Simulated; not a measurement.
The system is Ni3Pt, space group Pm-3m.

```xyz
4
Lattice="3.6246 0.0000 0.0000 0.0000 3.6246 0.0000 0.0000 0.0000 3.6246" Properties=species:S:1:pos:R:3 pbc="T T T"
Ni    1.8123    0.0000    1.8123
Ni    0.0000    1.8123    1.8123
Ni    1.8123    1.8123    0.0000
Pt    0.0000    0.0000    0.0000
```

Computed with an electronic-structure code: PBEsol; plane-wave spin-polarised DFT, collinear, default PAW files, self-consistent single point. Settings: cutoff 420 eV, 10×10×10 k-mesh, Fermi-Dirac occupations, smearing width 0.1 eV, initial order ferri ++-, supercell matrix ([1, 0, 0], [0, 1, 0], [0, 0, 1]), start orbitals atoms, starting moments 1 1 -1 0 μB. The run is spin-polarised. Functional: PBEsol. The cell is a computed entry of a database, at its computed volume; whether it is the phase that this substance takes at low temperature was not checked, so the results belong to this structure alone. The self-consistent state leaves out spin–orbit coupling, though moments sit on 4d or 5d atoms.

**Question.** Give the site moment at this level of theory.

The site moments add up to 2.37 μB, near the cell's 2.28 μB; the space between the atoms is polarised against them. Symmetry leaves 2 kinds of site among the 4 atoms, and equivalent atoms carry values of equal size. Of the site moment by atom, the largest in size is 0.685 μB, on Ni3.

Site moment by atom:

```csv
atom,site moment (μB)
Ni1,0.685
Ni2,0.685
Ni3,0.685
Pt4,0.313
```

The run (SCF, PBEsol, spin-polarised, Ni3Pt, 4 atoms, k-mesh 10×10×10, cutoff 420 eV) took 17 s on 4 threads of Arm Neoverse V1, shared host.

[Logs and program files are shortened in this print: banners, set-up blocks, solver, clock and traceback lines can be left out without a mark of their own.]

[Logs are printed without paths, hosts, clocks, repeated set-up lines and the standing remarks that a program may print on its own settings, such as how far it seeks lower states.]

[Hosts, paths, dates, database ids (printed as entryN), source tags and the programs' standing remarks are cut or masked in the printed files.]

[Where a cell is said to come from a database of computed structures, the database is the Materials Project.]
